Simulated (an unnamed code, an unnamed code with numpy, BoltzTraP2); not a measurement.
```
! title: What limits the mobility in GaN
! method: DFT PBEsol, scalar-relativistic, plane waves, PAW
! program: the unnamed code and the unnamed code with numpy post-processing
! settings of one run: cutoff 420 eV, 10×10×10 k-mesh, fixed occupations
! cost: 3 runs, 17 s in all on 4 threads of Intel Xeon Platinum 8488C (Sapphire Rapids), shared host (the runs of this entry)
! notes: The program’s warnings: field response mesh resolution. The continuum model cannot tell whether a carrier traps itself on a few atoms, as holes do in many halides and oxides. These are closed-form models on parabolic, isotropic bands, good for trends. They leave out intervalley, optical deformation and piezoelectric scattering, so where polar coupling is weak the mobilities can be several times too high, for holes up to ten times. Semilocal functionals usually give gaps that are too small, and light masses that are too light along with them. Spin–orbit coupling is left out, which can shift and split bands of the heavier elements. [rest of the remark cut]
! electron polaron: α = 0.347, binding 30.6 meV, Hellwarth mobility (polar modes) 1250 cm²/Vs at 300 K
! hole polaron: α = 1.05, binding 93.6 meV, Hellwarth mobility (polar modes) 59.4 cm²/Vs at 300 K
! electron hydrogenic level: 18.1 meV, effective-mass donor or acceptor, conductivity mass and static constant
! electron bohr radius: 37.3 Å
! hole hydrogenic level: 108 meV, effective-mass donor or acceptor, conductivity mass and static constant
! hole bohr radius: 6.25 Å
! Fröhlich estimate of the gap shift: -122.3 meV, zero-point, weak-coupling estimate
! Wannier exciton binding: 48.2, 15.5 meV, with eps_inf and with eps_static
CELL_PARAMETERS angstrom
0.00000 2.25350 2.25350
2.25350 0.00000 2.25350
2.25350 2.25350 0.00000
ATOMIC_POSITIONS crystal
Ga 0.00000 0.00000 0.00000
N 0.25000 0.25000 0.25000
```

[Launcher and loader lines and one remark on files are left out of these logs.]

[Logs are printed without paths, hosts, clocks, repeated set-up lines and the standing remarks that a program may print on its own settings, such as how far it seeks lower states.]

[Hosts, paths, dates, database ids (printed as entryN), source tags and the programs' standing remarks are cut or masked in the printed files.]
